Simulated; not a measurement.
# NaI (Fm-3m): G0W0 levels on several kinds of atomic data

Wanted: the error that frozen cores and pseudisation leave in GW for NaI (Fm-3m).

Program: an electronic-structure code. Level of theory: G0W0 on PBE, plane waves, several kinds of atomic data. Results are calculated unless marked as measured.

## Step 1: The structure

Symmetry: Fm-3m, No. 225, cubic system. The conventional cell has a = 6.473 Å, b = 6.473 Å, c = 6.473 Å, α = 90.00°, β = 90.00°, γ = 90.00°. Nearest to Na lie 6 I at 3.24 Å. I has 6 Na at 3.24 Å nearest. Farther neighbours and most contacts between anions are not listed.

The cell and positions come from the Crystallography Open Database and are kept as given unless a step says otherwise. Spin-orbit coupling is left out unless a step names it.

## Step 2: PAW set soft_1 data

Now the one-shot GW correction: screening in the RPA, then the self-energy of the levels asked for. This step takes PAW set soft_1 files.

This step: G0W0 on PBE, plane waves, PAW; PAW set soft_1.

File input.yaml:

```yaml
crystal:
  lattice:
    - [0.0, 3.2364, 3.2364]
    - [3.2364, 0.0, 3.2364]
    - [3.2364, 3.2364, 0.0]
  atoms:
    - { symbol: Na, position: [0.0, 0.0, 0.0] }
    - { symbol: I, position: [0.5, 0.5, 0.5] }
kpoints:
  mp_grid: { grid: [4, 4, 4] }
hamiltonian:
  xc: pbe
  pseudopotentials: { kind: paw, paw: { folder: soft_1 } }
scf:
  occupations: { method: fixed }
gw:
  n_empty_bands: 282
  ecut_chi: 150.0
  qp_bands: [v6, c3]
  qp_kpoints: [[0, 0, 0]]
  screening: { model: contour_deformation }
```

The run is started by

```sh
$ dft run input.yaml --threads 2 --pin off --max-ram 73728MiB --backend cuda --events-out ev --progress --plain --runs-dir out --devices 1 --max-vram 13GiB
```

Numbers of over 12 decimals in the logs are rounded to 6 here.

Output:

```text
GPUs: using 1 of 1 available (devices: 1).
Engine: dft, x86_64-unknown-linux-gnu
Pseudopotentials: kind: paw
Pseudopotential: Na, paw, valence charge 9, recommended cutoff 420 eV (normal), soft_1/Na.paw
Pseudopotential: I, paw, valence charge 17, recommended cutoff 420 eV (normal), soft_1/I.paw
Functional definition: PBE
  parameter kappa = 0.804
  parameter beta = 0.066725
  exchange = pbe_x(kappa = kappa, mu = beta*pi^2/3)
  correlation = pbe_c(beta = beta)
device memory: the entry about to start is reckoned to put 0.7 GiB on a device that reports 43.4 GiB free (of which the cap on the GPU budget leaves the run 13.0 GiB)
GPU FFT provider: cuFFT
GPU libraries: cuBLAS 13.8.2, cuFFT 12.4.0, cuSOLVER 12.3.4
Crystal: 2 atoms, lattice volume = 67.798 Å³
Basis set: ecut = 420 eV, 1363 PW (Γ)
Bands: 17, of which v1, the nominal top of the filled ones, is band 13 counted from 1 (12 counted from 0)
Symmetry: 48 space group operations
Space group: Fm-3m (ITA 225), of the structure as read, at distance tolerance 4.1e-5 Å
k-points: 8 of 64
Non-local potential: Na, projectors of the file, l = 0: 3, l = 1: 2, l = 2: 1
Non-local potential: I, projectors of the file, l = 0: 2, l = 1: 2, l = 2: 2, l = 3: 1
PAW form: soft (Blöchl's): semilocal exchange-correlation on the pseudo side does not see the compensation charge
PAW one-centre angular grid: Na, 110 points (default); XC on 64 Gauss nodes
PAW one-centre angular grid: I, 590 points (default); XC on 64 Gauss nodes
Initial density: superposition of atomic densities (chi_scale 0.1, normalization cell, long waves kept (reshape's long-wave potential 0.00 eV rms))
Initial wavefunctions: pseudopotential atomic-orbital guess
GPU buffer pool allocated for 32768 grid points (all kernels)
GPU transforms: local potential and band sums: pruned to the plane-wave sphere, on 30×32×32
Functional: x = pbe(κ = 0.804, μ = 0.219515), c = pbe(β = 0.066725)
SCF iter   1: F=—  HF=-9003.136435 eV  |F-HF|=—  |Δ(HF+E_count)|=         —  Δρ=6.09e-2  dr2=2.33e0  ethr=3.10e-3  ⟨swp⟩=4.8  Hψ=634  notcnv=0  defer=11
preconditioner: auto → none  [insulator: Δε(μ)=2.478 eV  Ē_g=9.770 eV  n_scr=14 (ndim 8)  ℏωp=12.8 eV  f_vac=0.007  ε∞_Penn≈2.7]
SCF iter   2: F=—  HF=-9001.991035 eV  |F-HF|=—  |Δ(HF+E_count)|=    1.15e0  Δρ=1.18e-2  dr2=9.85e-2  ethr=3.10e-3  ⟨swp⟩=3.0  Hψ=362  notcnv=0  defer=8
SCF iter   3: F=—  HF=-9001.979176 eV  |F-HF|=—  |Δ(HF+E_count)|=   1.19e-2  Δρ=4.82e-3  dr2=1.30e-2  ethr=3.79e-4  ⟨swp⟩=2.2  Hψ=214  notcnv=0  defer=12
SCF iter   4: F=—  HF=-9001.983549 eV  |F-HF|=—  |Δ(HF+E_count)|=   4.37e-3  Δρ=1.13e-3  dr2=1.13e-3  ethr=5.01e-5  ⟨swp⟩=3.0  Hψ=276  notcnv=0  defer=12
SCF iter   5: F=—  HF=-9001.983497 eV  |F-HF|=—  |Δ(HF+E_count)|=   5.11e-5  Δρ=2.05e-4  dr2=1.99e-5  ethr=4.33e-6  ⟨swp⟩=2.0  Hψ=243  notcnv=0  defer=12
SCF iter   6: F=—  HF=-9001.983516 eV  |F-HF|=—  |Δ(HF+E_count)|=   1.83e-5  Δρ=1.55e-5  dr2=1.28e-7  ethr=7.65e-8  ⟨swp⟩=2.0  Hψ=183  notcnv=0  defer=12
SCF iter   7: F=-9001.983516 eV  HF=-9001.983516 eV  |F-HF|=2.71e-9  |Δ(HF+E_count)|=   2.39e-7  Δρ=2.23e-6  dr2=2.52e-9  ethr=3.85e-10  ⟨swp⟩=7.5  Hψ=631  notcnv=0
SCF 1 converged in 7 iterations: F = -9001.983516 eV  dr2 = 2.52e-9
[...]
device memory: the entry about to start is reckoned to put 1.0 GiB on a device that reports 43.4 GiB free (of which the cap on the GPU budget leaves the run 13.0 GiB)
NSCF: frozen V_eff on 8 k-points
[...]
device memory: the entry about to start is reckoned to put 2.7 GiB on a device that reports 43.4 GiB free (of which the cap on the GPU budget leaves the run 13.0 GiB)
NSCF: frozen V_eff on 8 k-points
G₀W₀ screening: q 1/8
[... further progress lines ...]
device memory: the entry about to start is reckoned to put 0.3 GiB on a device that reports 43.3 GiB free (of which the cap on the GPU budget leaves the run 13.0 GiB)
NSCF: frozen V_eff on 1 k-points
SCF converged after 7 iterations
Free energy (F): -9001.983516 eV
Harris-Foulkes:  -9001.983516 eV  (|F-HF|=2.71e-9)
Internal energy: -9001.983516 eV  (E = F + TS)
E sigma→0 (E₀):  -9001.983516 eV
Fermi energy:    3.055254 eV
--- Per-component energies (eV) ---
  E_band       = -613.880468
  E_kinetic    = 272.708820
  E_local      = -3683.274883  (includes V_loc(G=0)·N_el)
  E_nonlocal   = 394.603468
  E_hartree    = 1495.287610
  E_xc         = -145.165856
  E_vxc        = -158.950391  (∫ρ·V_xc dr)
  E_paw        = -5078.290080  (= ΣΔE_a)
  E_vpaw       = -429.542124  (= ΣTr[D̂ρ^β])
  E_aug_tail   = -0.002476  (compensation charges beyond the density's cutoff)
  E_ewald      = -2257.850118
  E_smearing   = -0.000000  (= −TS)
  E_closure    = -0.000000  (closes the sum)
  Σ components = -9001.983516   (vs F -9001.983516, Δ=0.00e0)
--- Band table (eV; the first three rows and the last of 8) ---
  k-point 0: bands = [... 9 lower, -7.9610, 3.0553, 3.0553, 3.0553, 6.6969, 11.0141, 11.0141, 11.0141]
  k-point 1: bands = [... 9 lower, -7.8110, 1.7657, 2.9087, 2.9087, 7.9840, 10.5717, 11.0464, 11.0464]
  k-point 2: bands = [... 9 lower, -7.6485, 0.8769, 2.7745, 2.7745, 8.1527, 10.5193, 10.5193, 11.7881]
  k-point 7: bands = [... 9 lower, -7.5631, 1.6501, 1.6501, 2.1245, 8.8845, 10.5525, 10.5525, 10.9763]
--- G₀W₀: contour deformation, 6 samples at zero and on the imaginary axis and 6 off it, 64 q-points, 282 empty bands' worth ---
  eigenvalues of the whole cell's RPA ε∞ on this k-mesh (on a slab, of 1 + 4πα/V) = 3.2068, 3.2068, 3.2068; static W/v taken at q = 0 is 0.311833
  bands read: the sum over 295 bands ends inside a degenerate multiplet in 1 slot, whose members it reads at an even weight; the widest, k=7: bands 295 to 296 (counted from 1) at 1/2 each
  `?` marks the rows in doubt; gw_qp.tsv's column doubts and the gw_qp event give each row's grounds
    ik  band        ε_KS         Σx   Σc(E_QP)       V_xc       Z   E_QP_lin       E_QP  E_QP is
     0     8    -19.3913   -45.1822     8.3731   -32.1673  0.7741   -24.6467   -24.0331  root ?
     0     9    -19.3913   -45.1822     8.3731   -32.1673  0.7741   -24.6467   -24.0331  root ?
     0    10     -7.9610   -23.5363     5.6429   -16.5380  0.7876    -9.4228    -9.3164  root ?
     0    11      3.0553   -17.5635     1.5173   -14.5437  0.7915     1.5186     1.5527  root
     0    12      3.0553   -17.5635     1.5173   -14.5437  0.7915     1.5186     1.5527  root
     0    13      3.0553   -17.5635     1.5173   -14.5437  0.7915     1.5186     1.5527  root
     0    14      6.6969    -5.2734    -3.3150    -9.0698  0.8328     7.1807     7.1783  root
     0    15     11.0141    -3.7508    -3.5699    -7.8847  0.8152    11.5827    11.5781  root
     0    16     11.0141    -3.7508    -3.5699    -7.8847  0.8152    11.5827    11.5781  root
```

Elapsed: 5.7 s, on 1 × NVIDIA H100 80GB HBM3 (shared by 6 runs) with 2 threads of AMD EPYC 7R13 (Zen 3), shared host; peak memory 1.1 GiB; 5.6 s of CPU time.

This step gave:

```
bands summed                                 : 295
RPA ε∞ on this mesh (eigenvalues)            : 3.207, 3.207, 3.207
plane waves in the screening matrix          : 283
q-points in the mesh                         : 64
least direct G0W0 gap on the computed points : 5.626 eV
```

## Step 3: Hard PAW data

This step: G0W0 on PBE, plane waves, PAW.

input.yaml, as its differences from that of step 2:

```diff
@@ -12,3 +12,3 @@
   xc: pbe
-  pseudopotentials: { kind: paw, paw: { folder: soft_1 } }
+  pseudopotentials: { kind: paw, source: dft }
 scf:
```

Output:

```text
GPUs: using 1 of 1 available (devices: 1).
[...]
GPU FFT provider: cuFFT
GPU libraries: cuBLAS 13.8.2, cuFFT 12.4.0, cuSOLVER 12.3.4
Crystal: 2 atoms, lattice volume = 67.798 Å³
Basis set: ecut = 700 eV, 2741 PW (Γ)
Bands: 17, of which v1, the nominal top of the filled ones, is band 13 counted from 1 (12 counted from 0)
[... 1 set-up line left out ...]
[...]
k-points: 8 of 64
[...]
GPU buffer pool allocated for 91125 grid points (all kernels)
[...]
SCF iter   1: F=—  HF=-9005.858678 eV  |F-HF|=—  |Δ(HF+E_count)|=         —  Δρ=7.92e-2  dr2=2.70e0  ethr=3.10e-3  ⟨swp⟩=4.0  Hψ=539  notcnv=0  defer=4
[...]
SCF iter   7: F=-9004.532440 eV  HF=-9004.532440 eV  |F-HF|=3.85e-9  |Δ(HF+E_count)|=   7.82e-7  Δρ=2.90e-6  dr2=2.66e-9  ethr=3.85e-10  ⟨swp⟩=6.0  Hψ=547  notcnv=0
SCF 1 converged in 7 iterations: F = -9004.532440 eV  dr2 = 2.66e-9
[...]
NSCF: frozen V_eff on 8 k-points
[...]
G₀W₀ screening: q 1/8
[... further progress lines ...]
[...]
SCF converged after 7 iterations
Free energy (F): -9004.532440 eV
[...]
Internal energy: -9004.532440 eV  (E = F + TS)
E sigma→0 (E₀):  -9004.532440 eV
Fermi energy:    2.957222 eV
[...]
--- Band table (eV; the first three rows and the last of 8) ---
  k-point 0: bands = [... 9 lower, -8.0621, 2.9572, 2.9572, 2.9572, 6.5989, 10.9149, 10.9149, 10.9149]
  k-point 1: bands = [... 9 lower, -7.9120, 1.6673, 2.8105, 2.8105, 7.8860, 10.4725, 10.9481, 10.9481]
  k-point 2: bands = [... 9 lower, -7.7496, 0.7781, 2.6762, 2.6762, 8.0545, 10.4220, 10.4220, 11.6898]
  k-point 7: bands = [... 9 lower, -7.6641, 1.5516, 1.5516, 2.0261, 8.7864, 10.4528, 10.4528, 10.8791]
[...]
0     8    -19.4933   -45.1828     8.3404   -32.1679  0.7730   -24.7970   -24.1677  root ?
     0     9    -19.4933   -45.1828     8.3404   -32.1679  0.7730   -24.7970   -24.1677  root ?
     0    10     -8.0621   -23.5358     5.6473   -16.5364  0.7933    -9.5381    -9.4142  root ?
     0    11      2.9572   -17.5577     1.4995   -14.5365  0.7916     1.4004     1.4355  root
     0    12      2.9572   -17.5577     1.4995   -14.5365  0.7916     1.4004     1.4355  root
     0    13      2.9572   -17.5577     1.4995   -14.5365  0.7916     1.4004     1.4355  root
     0    14      6.5989    -5.2680    -3.3305    -9.0643  0.8329     7.0670     7.0647  root
     0    15     10.9149    -3.7328    -3.5728    -7.8602  0.8152    11.4740    11.4696  root
     0    16     10.9149    -3.7328    -3.5728    -7.8602  0.8152    11.4740    11.4696  root
```

Elapsed: 6.5 s, on 1 × NVIDIA H100 80GB HBM3 (shared by 6 runs) with 2 threads; peak memory 1.2 GiB; 5.8 s of CPU time.

Numbers from this step:

```
bands summed                                 : 295
RPA ε∞ on this mesh (eigenvalues)            : 3.211, 3.211, 3.211
plane waves in the screening matrix          : 283
q-points in the mesh                         : 64
least direct G0W0 gap on the computed points : 5.629 eV
```

## Step 4: Norm-conserving data

This step: G0W0 on PBE, plane waves, norm-conserving pseudopotentials.

input.yaml, as its differences from that of step 3:

```diff
@@ -12,3 +12,3 @@
   xc: pbe
-  pseudopotentials: { kind: paw, source: dft }
+  pseudopotentials: { kind: nc }
 scf:
```

Output:

```text
GPUs: using 1 of 1 available (devices: 1).
[...]
GPU FFT provider: cuFFT
GPU libraries: cuBLAS 13.8.2, cuFFT 12.4.0, cuSOLVER 12.3.4
Crystal: 2 atoms, lattice volume = 67.798 Å³
Basis set: ecut = 1197.300995 eV, 6375 PW (Γ)
Bands: 12, of which v1, the nominal top of the filled ones, is band 8 counted from 1 (7 counted from 0)
[... 1 set-up line left out ...]
[...]
k-points: 8 of 64
[...]
0     6      1.8155   -17.4361     1.5934   -14.5238  0.7891     0.4713     0.4967  root
     0     7      1.8155   -17.4361     1.5934   -14.5238  0.7891     0.4713     0.4967  root
     0     8      1.8155   -17.4361     1.5934   -14.5238  0.7891     0.4713     0.4967  root
     0     9      5.4541    -5.2780    -3.2180    -9.0719  0.8311     6.0335     6.0299  root
     0    10      9.7735    -3.4825    -3.5649    -7.6120  0.8131    10.3427    10.3381  root
     0    11      9.7735    -3.4825    -3.5649    -7.6120  0.8131    10.3427    10.3381  root
[key lines of the parts left out:]
SCF converged after 7 iterations
Free energy (F): -1598.408944 eV
Fermi energy:    1.815528 eV
```

Wall time 9 s (1 × NVIDIA H100 80GB HBM3 (shared by 6 runs) with 2 threads); peak memory 1.4 GiB; 8.3 s of CPU time.

Numbers from this step:

```
bands summed                                 : 290
RPA ε∞ on this mesh (eigenvalues)            : 3.211, 3.211, 3.211
plane waves in the screening matrix          : 283
least direct G0W0 gap on the computed points : 5.533 eV
```

## Step 5: All-electron data

This step: G0W0 on PBE, plane waves, all-electron datasets made for the crystal.

input.yaml, as its differences from that of step 4:

```diff
@@ -12,3 +12,3 @@
   xc: pbe
-  pseudopotentials: { kind: nc }
+  pseudopotentials: { kind: all_electron }
 scf:
```

Output:

```text
GPUs: using 1 of 1 available (devices: 1).
[...]
GPU FFT provider: cuFFT
GPU libraries: cuBLAS 13.8.2, cuFFT 12.4.0, cuSOLVER 12.3.4
Crystal: 2 atoms, lattice volume = 67.798 Å³
Basis set: ecut = 2805 eV, 22995 PW (Γ), exchange–correlation on 160×160×160 points (8 copies of the dense FFT grid, shifted against one another)
Bands: 39, of which v1, the nominal top of the filled ones, is band 32 counted from 1 (31 counted from 0)
[...]
0    30      5.8768   -17.5565     1.5076   -14.5466  0.7917     4.3411     4.3744  root
     0    31      5.8768   -17.5565     1.5076   -14.5466  0.7917     4.3411     4.3744  root
     0    32      5.8768   -17.5565     1.5076   -14.5466  0.7917     4.3411     4.3744  root
     0    33      9.5194    -5.2682    -3.3212    -9.0674  0.8329     9.9997     9.9973  root
     0    34     13.8355    -3.7336    -3.5682    -7.8628  0.8154    14.4011    14.3965  root
     0    35     13.8355    -3.7336    -3.5682    -7.8628  0.8154    14.4011    14.3965  root
[key lines of the parts left out:]
SCF converged after 7 iterations
Free energy (F): -198064.510090 eV
Fermi energy:    5.876754 eV
```

Run time: 23 s. Hardware: 1 × NVIDIA H100 80GB HBM3 (shared by 6 runs) with 2 threads; peak memory 3 GiB; 28 s of CPU time.

Numbers from this step:

* bands summed: 314
* RPA ε∞ on this mesh (eigenvalues): 3.210, 3.210, 3.210
* plane waves in the screening matrix: 283
* least direct G0W0 gap on the computed points: 5.623 eV

## Step 6: The levels at Γ

PBE levels at Γ, in eV from the top filled level at Γ, which need not be the valence top:

```
band  PAW set soft_1  hard PAW  norm-conserving  all-electron
  v6         -22.447   -22.451          -22.466       -22.449
  v5         -22.447   -22.451          -22.466       -22.449
  v4         -11.016   -11.019          -11.025       -11.017
  v3           0.000     0.000            0.000         0.000
  v2           0.000     0.000            0.000         0.000
  v1           0.000     0.000            0.000         0.000
  c1           3.642     3.642            3.639         3.643
  c2           7.959     7.958            7.958         7.959
  c3           7.959     7.958            7.958         7.959
```

G0W0 levels at Γ, in eV from the top filled level at Γ, which need not be the valence top:

```
band  PAW set soft_1  hard PAW  norm-conserving  all-electron
  v6         -25.586   -25.603          -25.797       -25.528
  v5         -25.586   -25.603          -25.797       -25.528
  v4         -10.869   -10.850          -10.709       -10.852
  v3           0.000     0.000            0.000         0.000
  v2           0.000     0.000            0.000         0.000
  v1           0.000     0.000            0.000         0.000
  c1           5.626     5.629            5.533         5.623
  c2          10.025    10.034            9.841        10.022
  c3          10.025    10.034            9.841        10.022
```

Times are wall times on 1 × NVIDIA H100 80GB HBM3 (shared by 6 runs) with 2 threads of AMD EPYC 7R13 (Zen 3), shared host, good to a factor of about two.

```
           data  cutoff (eV)  plane waves  electrons   time  host memory (GiB)
 PAW set soft_1          420         1363       26.0  5.7 s                1.1
       hard PAW          700         2741       26.0  6.5 s                1.2
norm-conserving         1197         6375       16.0    9 s                1.4
   all-electron         2805        22995       64.0   23 s                3.0
```

## Step 7: What came out

| Property | Result |
| --- | --- |
| PAW set soft_1 | direct gap at Γ 5.63 eV (start 3.64 eV) |
| hard PAW | direct gap at Γ 5.63 eV (start 3.64 eV) |
| norm-conserving | direct gap at Γ 5.53 eV (start 3.64 eV) |
| all-electron | direct gap at Γ 5.62 eV (start 3.64 eV) |
| settings | 4×4×4 mesh, 282 empty bands, screening to 150 eV |

Against the all-electron run, the direct G0W0 gap at Γ differs by +0.003 eV (PAW set soft_1), +0.01 eV (hard PAW) and −0.09 eV (norm-conserving), and the starting gap by −0.001, −0.001 and −0.004 eV. The largest difference in any level is −0.27 eV, for v6 on norm-conserving data. All runs share mesh, empty bands and screening cutoff, which are modest; harder data converge more slowly in bands, so part of the differences is basis error. The many-body steps are scalar-relativistic: spin-orbit coupling is not in them.

[Paths, hosts, dates, memory and timing lines, banners, echoed tables and standing remarks are left out of the program output.]

[Logs are printed without paths, hosts, clocks, repeated set-up lines and the standing remarks that a program may print on its own settings, such as how far it seeks lower states.]

[Runs of the session that timed out or met a known fault of the program may be left out.]

[Cells called generated may have been cut or substituted from an entry of the Crystallography Open Database or the Materials Project.]

[Hosts, paths, dates, database ids (printed as entryN), source tags and the programs' standing remarks are cut or masked in the printed files.]
